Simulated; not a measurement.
## MnNi3: parallel and opposed starts

A self-consistent run ends on one state, which hangs on the start. Several orders of MnNi3 are therefore started and their energies compared.

Calculated with an electronic-structure code; LDA; plane-wave spin-polarised DFT, collinear, default PAW files, self-consistent single point.

### Step 1. Set-up

The structure is cubic, space group Pm-3m (No. 221). Conventional cell: a = 3.593 Å, b = 3.593 Å, c = 3.593 Å, α = 90.00°, β = 90.00°, γ = 90.00°. Mn has 12 Ni at 2.54 Å nearest. Nearest to Ni lie 4 Mn at 2.54 Å and 8 Ni at 2.54 Å. Farther neighbours are not listed.

### Step 2. Start 1: ferro ++++

The density is converged from the given moments; the state reached depends on that start.

All moments start parallel, the simplest order.

Contents of input.yaml:

```yaml
crystal:
  lattice:
    - [3.593, 0.0, 0.0]
    - [0.0, 3.593, 0.0]
    - [0.0, 0.0, 3.593]
  atoms:
    - { symbol: Mn, position: [0.0, 0.0, 0.0], spin: 3.5 }
    - { symbol: Ni, position: [0.0, 0.5, 0.5], spin: 1.0 }
    - { symbol: Ni, position: [0.5, 0.0, 0.5], spin: 1.0 }
    - { symbol: Ni, position: [0.5, 0.5, 0.0], spin: 1.0 }
magnetization:
  spin_polarized: true
kpoints:
  mp_grid: { grid: [12, 12, 12] }
hamiltonian:
  xc: lda
scf:
  occupations: { method: fermi_dirac, width: 0.05 }
checkpoint:
  write: ground.run
  compress: false
  write_wavefunctions: false
  write_every: 100000
```

The run is started by

```sh
$ dft run input.yaml --threads 2 --pin off --max-ram 5120MiB --backend cpu --events-out ev --progress --plain --runs-dir out
```

Then come: run 2 (antiferro q=(1/2,1/2,1/2) +−+−+−+−); run 3 (antiferro q=(0,1/2,1/2) +−+−+−+−); order 4, typed as antiferro q=(0,0,1/2) +−+−+−−+; the states side by side. Settings of the main run: cutoff 420 eV, 12×12×12 k-mesh, Fermi-Dirac occupations, smearing width 0.05 eV, start orbitals atoms.

In doubt: warnings of the run leave room for a lower electronic state (in some of the runs), so energies may not be the lowest and differences between runs may mislead.

Before running: what should come out for the largest site moment in that state and net moment a cell in that state?

The site moments add up to 4.63 μB, near the cell's 4.65 μB; the rest lies between the atoms. Symmetry leaves 2 kinds of site among the 4 atoms, and equivalent atoms carry values of equal size. Of the runs that finished, the ferromagnetic state from the start «ferro ++++» lies lowest, with moments up to 3.07 μB, 34 meV a magnetic atom below the next, an antiferromagnetic state.

* lowest state found: ferromagnetic (started as ferro ++++)
* largest site moment in that state: 3.07 μB
* net moment a cell in that state: 4.65 μB
* next state: antiferromagnetic, 34.4 meV a magnetic atom higher

2 of 3 starts lost or turned typed moments, so their energies belong to the state reached, not the one typed. Not in the ranking, since the run did not finish: «antiferro q=(0,1/2,1/2) +−+−+−+−».

Measured cost of this study's runs, whether or not they are used above (LDA, spin-polarised, MnNi3, cutoff 420 eV), all on 2 threads of Arm Neoverse V1, shared host:

| run | atoms | k-mesh | wall time |
| --- | --- | --- | --- |
| SCF | 4 | 12×12×12 | 20 s |
| SCF | 8 | 6×12×12 | 91 s |
| SCF (stopped at its time limit) | 8 | 12×6×12 | 6.3 min |
| SCF | 8 | 12×12×6 | 4.5 min |

[Logs and program files are shortened in this print: banners, set-up blocks, solver, clock and traceback lines can be left out without a mark of their own.]

[Logs are printed without paths, hosts, clocks, repeated set-up lines and the standing remarks that a program may print on its own settings, such as how far it seeks lower states.]

[Hosts, paths, dates, database ids (printed as entryN), source tags and the programs' standing remarks are cut or masked in the printed files.]

[Where a cell is said to come from a database of computed structures, the database is the Materials Project.]
